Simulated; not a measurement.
# Charge state +2 of C_Zn in ZnS (F-43m), part 2 of 2

Aim: the structure, spin and electronic states of C_Zn in ZnS (F-43m) with charge +2. The model is a cell of 54 host atoms with 1 Zn taken out and 1 C put in.

Plane-wave PAW DFT, r2SCAN; relaxation and single points of a defect supercell at fixed charge in a uniform background.

So far: The structure; Geometry, r2SCAN.

**3. Single point**

Level of this step: plane-wave PAW DFT, r2SCAN; single point of a charged defect supercell on the structure relaxed with r2SCAN; PAW set soft_1.

The relaxed structure is kept and the sampling changed to a 2×2×2 shifted mesh. This run also reports how far each state near the gap is spread.

The sampling is now a 2×2×2 shifted mesh.

Input file qp2.point/input.yaml:

```yaml
crystal:
  checkpoint: "../qp2.relax_smeared.run"
  host: checkpoint
total_charge: 2
basis:
  ecutwfc: 500
  xc_grid: 2
hamiltonian:
  xc: r2scan
  pseudopotentials: { kind: paw, paw: { folder: soft_1 } }
kpoints:
  mp_grid: { grid: [2, 2, 2], shift: [0.5, 0.5, 0.5] }
scf:
  occupations: { method: fermi_dirac, width: 0.01 }
  max_iter: 80
output:
  forces: true
  eigenvalues: true
  charged_corrections:
    epsilon: 6.09
    static_epsilon: 9.21
    defect_position: [0.666667, 0.333333, 0.666667]
  eigenstates: { localisation: true }
  populations: true
  band_densities: [{ bands: [v1, v1] }, { bands: [c1, c1] }]
  write_density: true
  write_potential: true
  volumetric_format: npy
  elf: true
checkpoint:
  read: "../qp2.relax_smeared.run"
  write: "../qp2.point.run"
  compress: false
  write_wavefunctions: false
  write_every: 100000
```

Started as:

```
> dft run input.yaml --threads 4 --pin off --max-ram 15073MiB --backend cpu --events-out ev --progress --plain --runs-dir out
```

Numbers of over 12 decimals in the logs are rounded to 6 here.

What it wrote:

```text
[...]
crystal.checkpoint: the structure is that of <dir>, a `relax` run, at its step 7: its result, under r2scan at a charge of 2 e; 54 atoms read, 0 with a starting moment; crystal.structure_sha256 for this input is
[...]
Crystal: 54 atoms, lattice volume = 1057.178 Å³
Basis set: ecut = 500 eV, 26813 PW (Γ), exchange–correlation on 180×180×180 points (8 copies of the dense FFT grid, shifted against one another)
Bands: 292, of which v1, the nominal top of the filled ones, is band 238 counted from 1 (237 counted from 0)
Symmetry: 1 space group operations
[...]
k-points: 4 of 8 (time reversal used)
[...]
Stability of the state it starts from, as read at its close in the unpolarized treatment: not read negative (Ritz values of 1 − χ₀K, real part plus size of imaginary part, from 1.0 to 1.1, by its mixing steps under no symmetry)
[...]
SCF iter   8: F=-111235.744153 eV  HF=-111235.744153 eV  |F-HF|=3.05e-8  |Δ(HF+E_count)|=   1.68e-7  Δρ=2.24e-6  dr2=3.43e-8  dr2_τ=6.41e-10  ethr=2.10e-11  ⟨swp⟩=15.5  Hψ=11624  notcnv=0
SCF 1 converged in 8 iterations: F = -111235.744153 eV  dr2 = 3.43e-8
[...]
SCF converged after 8 iterations
Free energy (F): -111235.744153 eV
[...]
Internal energy: -111235.744153 eV  (E = F + TS)
E sigma→0 (E₀):  -111235.744153 eV
Fermi energy:    6.326082 eV
[...]
--- Forces (eV/Å), atoms counted from 1 ---
  atom   1  Zn     0.02653307     0.01973821     0.03013754
  atom   2  S     -0.03894026    -0.02914917    -0.03516445
  [... 2 atoms left out ...]
  atom   5  Zn     0.02589877     0.02553492     0.02663312
  [... 3 atoms left out ...]
  atom   9  Zn     0.02723563     0.02439865     0.01801229
  [... 1 atom left out ...]
  atom  11  Zn     0.02131125     0.01543681     0.01222327
  [... 10 atoms left out ...]
  atom  22  S     -0.10165362    -0.10215373    -0.09637462
  [... 1 atom left out ...]
  atom  24  S      0.06483963     0.06553180    -0.06085202
  [... 3 atoms left out ...]
  atom  28  S      0.05749516    -0.06884526     0.05920915
  [... 11 atoms left out ...]
  atom  40  S     -0.06431192     0.06168205     0.06228321
  atom  41  Zn     0.01470626     0.02196585     0.01088342
  [... 5 atoms left out ...]
  atom  47  C     -0.02547770    -0.02760935    -0.01848273
  [... 5 atoms left out ...]
  atom  53  Zn     0.01809478     0.02508425     0.01723992
  [... 1 atom left out ...]
  max |Σ_I F_I| component: 8.09e-4 eV/Å
--- Charged-cell corrections in eV (Makov–Payne, q = +2.000 e, ε = 6.090 of the electrons, 9.210 with the ions) ---
[...]
E_corr1          = +1.340772  (monopole, q²α_M/2εL)
  F Makov-Payne    = n/a  (the rows are of the electrons' constant alone; dft place-levels tells what screens the charge)
[...]
--- Band table (eV) ---
[...]
[... further k-points left out ...]
--- Löwdin populations: 54 sites ---
  site symbol       q [e]
     0     Zn     10.6638
     1      S      7.1039
  [... 2 atoms left out ...]
     4     Zn     10.6840
  [... 3 atoms left out ...]
     8     Zn     10.6840
  [... 1 atom left out ...]
    10     Zn     10.6837
  [... 10 atoms left out ...]
    21      S      6.4700
  [... 1 atom left out ...]
    23      S      6.4681
  [... 3 atoms left out ...]
    27      S      6.4684
  [... 11 atoms left out ...]
    39      S      6.4682
    40     Zn     10.6840
  [... 5 atoms left out ...]
    46      C      4.1937
  [... 5 atoms left out ...]
    52     Zn     10.6835
  [... 1 atom left out ...]
  spilling = 0.010217 (of n_electrons = 476.000000)
--- Band densities, each state counted as filled ---
  window                                       electrons  max residual (eV)  cut levels
  bands: [v1, v1]                               2.000000             1.9e-9           1
  bands: [c1, c1]                               2.000000             1.0e-4           0
```

Wall time 2.6 min (4 threads of Arm Neoverse V2, shared host); peak memory 7 GiB.

In the SCF lines HF is the Harris–Foulkes energy and dr2 the Hartree energy of the density residual, in eV; the loop may stop once dr2 is under the threshold and the program's other checks hold. Hψ counts applications of the Hamiltonian.

Under r2SCAN at a 2×2×2 shifted mesh the largest force component on this structure is 0.10 eV/Å, so it isn't at rest in these settings.

From eigenstates.tsv, first k-point; energies on the run's zero. The participation number counts the atoms that a state is spread over, of 54; bands count from 0.

```csv
spin,band,energy (eV),occupation,participation,largest share on,share
both,232,4.840,2.00,35.1,S50,0.04
both,233,4.935,2.00,33.0,S14,0.07
both,234,4.988,2.00,39.2,S14,0.05
both,235,4.989,2.00,39.2,S16,0.05
both,236,5.407,2.00,34.4,S50,0.06
both,237,5.407,2.00,34.4,S8,0.06
both,238,7.238,0.00,13.5,C47,0.15
both,239,8.454,0.00,13.9,C47,0.17
both,240,8.594,0.00,14.2,C47,0.18
both,241,8.597,0.00,14.2,C47,0.18
both,242,8.736,0.00,48.7,S22,0.04
```

Under r2SCAN at the first k-point of a 2×2×2 shifted mesh, the highest filled state is spread over 34 of 54 atoms, and the lowest empty one, 1.83 eV above it, is spread over 13 of 54 atoms.

Löwdin populations of the atoms near the centre, and their excess over far atoms of the same element, which can also hold differences between inequivalent host sites (the log counts sites from 0):

| atom | distance from the centre (Å) | electrons | excess |
| --- | --- | --- | --- |
| C47 | 0.02 | 4.194 | - |
| S22 | 1.88 | 6.470 | -0.639 |
| S40 | 1.91 | 6.468 | -0.641 |
| S28 | 1.92 | 6.468 | -0.641 |
| S24 | 1.92 | 6.468 | -0.641 |
| Zn11 | 3.81 | 10.684 | 0.017 |
| Zn53 | 3.81 | 10.684 | 0.017 |
| Zn41 | 3.81 | 10.684 | 0.017 |

Smooth density of the highest filled band in the ac plane at fractional y = 0.333, through the centre, with atoms of Zn and C within 0.45 Å of it.

Ten steps, logarithmic in the rise over the least value, from '0' (0.00 × 1e-2 Å⁻³) to '9' (4.12 × 1e-2 Å⁻³), each cell a mean:
```
87324443116740112100167424553204
23224665311320134421002224666420
10024677641000135653100113577653
20002467753100124665310001356764
31000245554200012454320000134554
11000012222100000122220000011222
30000000145200011001110000000145
84012210158720123210010111100138
75123442115630134431001223321003
22124565411321124553200124554200
00013577642000012455421013566420
00001467764200000234432102355531
00000235654210000012221000123321
00000013332210000000000000001100
10000002355200110012331000000133
73112101369841232103686312210147
75224432027862455420267424543115
12125665311432467753102124676420
10024677631112357775310024677652
20012467653100135665421002456764
21000235543100012344431000134554
10000012222100000112211000001222
30000000134100000012330001000145
95112210158610000002686212221148
```
Columns run along a (11.4 Å), rows up along c (11.4 Å). Atoms in or near the plane, at fractional coordinates: Zn at (0.00, 0.00), Zn at (0.99, 0.33), Zn at (0.99, 0.67), Zn at (0.33, 0.00), Zn at (0.33, 0.33), Zn at (0.33, 0.67), Zn at (0.67, 0.00), Zn at (0.67, 0.33), C at (0.67, 0.67).

Smooth density of the lowest empty band in the ac plane at fractional y = 0.333, through the centre, with atoms of Zn and C within 0.45 Å of it.

Values in Å⁻³, 13 rows by 16 columns, each cell a mean:
```
0.00 0.00 0.00 0.00 0.00 0.01 0.00 0.01 0.01 0.01 0.00 0.00 0.00 0.00 0.00 0.00
0.00 0.00 0.00 0.00 0.00 0.00 0.00 0.00 0.01 0.02 0.01 0.00 0.00 0.00 0.00 0.00
0.00 0.00 0.00 0.00 0.00 0.00 0.00 0.00 0.01 0.03 0.02 0.00 0.00 0.00 0.00 0.00
0.00 0.00 0.00 0.00 0.00 0.00 0.00 0.00 0.00 0.04 0.12 0.04 0.00 0.00 0.00 0.00
0.01 0.00 0.00 0.00 0.00 0.01 0.00 0.00 0.02 0.03 0.16 0.15 0.01 0.02 0.00 0.01
0.01 0.00 0.00 0.00 0.00 0.00 0.01 0.01 0.01 0.04 0.02 0.03 0.01 0.04 0.01 0.01
0.01 0.00 0.00 0.00 0.00 0.00 0.00 0.01 0.01 0.01 0.01 0.00 0.00 0.01 0.00 0.01
0.01 0.00 0.00 0.00 0.00 0.00 0.00 0.00 0.01 0.01 0.00 0.00 0.00 0.00 0.00 0.00
0.01 0.00 0.00 0.00 0.00 0.00 0.00 0.00 0.00 0.00 0.01 0.00 0.00 0.00 0.00 0.01
0.00 0.00 0.00 0.00 0.00 0.00 0.00 0.00 0.00 0.00 0.00 0.00 0.00 0.00 0.00 0.00
0.00 0.00 0.00 0.00 0.00 0.00 0.00 0.00 0.00 0.00 0.00 0.00 0.00 0.00 0.00 0.00
0.00 0.00 0.00 0.00 0.00 0.00 0.00 0.00 0.00 0.00 0.00 0.00 0.00 0.00 0.00 0.00
0.00 0.00 0.00 0.00 0.00 0.01 0.01 0.01 0.01 0.01 0.01 0.00 0.00 0.00 0.00 0.00
```
Columns run along a (11.4 Å), rows up along c (11.4 Å). Atoms in or near the plane, at fractional coordinates: Zn at (0.00, 0.00), Zn at (0.99, 0.33), Zn at (0.99, 0.67), Zn at (0.33, 0.00), Zn at (0.33, 0.33), Zn at (0.33, 0.67), Zn at (0.67, 0.00), Zn at (0.67, 0.33), C at (0.67, 0.67).

ELF in the ac plane at fractional y = 0.333, through the centre, with atoms of Zn and C within 0.45 Å of it. It is the smooth field of the valence electrons, not physical close to the nuclei.

Ten even steps from '0' (0.00) to '9' (0.91), each cell a mean:
```
00126876310001246531000014787410
11126988741111279986311114888862
31125888885211389999842114788886
52113688887311269988984112578987
42000256665310025777874100146666
11000011111110000258863100011211
01111111100111121147775311211100
00124542100001377557414755763100
00126886310001389878844887898410
11127998852111279977876778789841
11126898885211148998863236889984
10014789987410014799984103799985
10000256776410000246775100367753
10000012222210000111122100012111
11111111100111111111001111111100
00124542100001245421000113442100
00126886310001378762000014777410
11127999841111389887311114888852
21126898985211379888741114888886
52113789987410147899863112588987
42000356776410014677753100146776
21000012222210001222221100012222
01111111100111000111001111111100
00124432100011111111000113443100
```
Columns run along a (11.4 Å), rows up along c (11.4 Å). Atoms in or near the plane, at fractional coordinates: Zn at (0.00, 0.00), Zn at (0.99, 0.33), Zn at (0.99, 0.67), Zn at (0.33, 0.00), Zn at (0.33, 0.33), Zn at (0.33, 0.67), Zn at (0.67, 0.00), Zn at (0.67, 0.33), C at (0.67, 0.67).

From the caveats of place-levels on the r2SCAN run of this state at a 2×2×2 shifted mesh, each cut to its opening words:

- charge +2: it parts from the run that its charge is read beside by 2 carriers, of which the mean alone is read, by its potential at epsilon 6.09, taken for that of held [...]
- charge +2: its alignment with the host at atomic sites is doubtful: the mean over the far sites moves by -0.1447 eV from their farther parts to their nearer, more than [...]

**4. Summary of results**

```
charge                                                                 : +2
total moment                                                           : none, the run has no spin polarisation
energy gained in the first finished relaxation of this state as set up : 3.39 eV, from the randomly displaced start
largest displacement from the ideal sites                              : 0.44 Å
neighbours of C47                                                      : S 1.91, S 1.91, S 1.91, S 1.91, Zn 3.79, Zn 3.80, Zn 3.80, Zn 3.81, Zn 3.82, Zn 3.82, Zn 3.82, Zn 3.82, Zn 3.83, Zn 3.83 Å
correction by place-levels, image charge and alignment (r2SCAN)        : 0.56 eV
move of C47 off its site                                               : 0.02 Å
highest filled state at the first k-point                              : spread over 34 of 54 atoms
lowest empty state at the first k-point                                : 1.83 eV above it, spread over 13 of 54 atoms
```

What this shows: At charge +2 the cell relaxes by 3.39 eV from its start (a figure that depends in part on that start) in its first finished relaxation; after the last one (r2SCAN) atoms stand up to 0.44 Å from the ideal sites; at the first k-point the highest filled state is spread over 34 of 54 atoms and the lowest empty one lies 1.83 eV above it. place-levels (r2SCAN) holds charge +2 at 0 μB (lowest) and 2 μB (0.85 eV over the lowest), and puts (+2/+1) at 0.35 eV above the valence top, with a gap of 2.70 eV. The energy fell by 3.386 eV from the randomly displaced start; against the sites as typed, S22 ends farthest off, by 0.44 Å, once the mean shift is taken out. Against a neutral run at the same places, place-levels reads the difference in charge as narrow (1.30 Å where it is widest against the cell, wide from 1.62 Å); the carrier so read can be that of either run. Fixed occupations did not converge here, and a width of 0.01 eV did. Limits: r2SCAN makes the gap too small and tends to spread out bound carriers; force components of up to 0.10 eV/Å remain in a run at the final settings.

[Logs are printed without paths, hosts, clocks, repeated set-up lines and the standing remarks that a program may print on its own settings, such as how far it seeks lower states.]

[Hosts, paths, dates, database ids (printed as entryN), source tags and the programs' standing remarks are cut or masked in the printed files.]

[A defect's name tells the site on which it was built; relaxed atoms can leave that site.]

[For some hosts the program warned that the k-mesh of the response run may be too coarse for force constants and the static dielectric constant; such warnings are not shown here.]
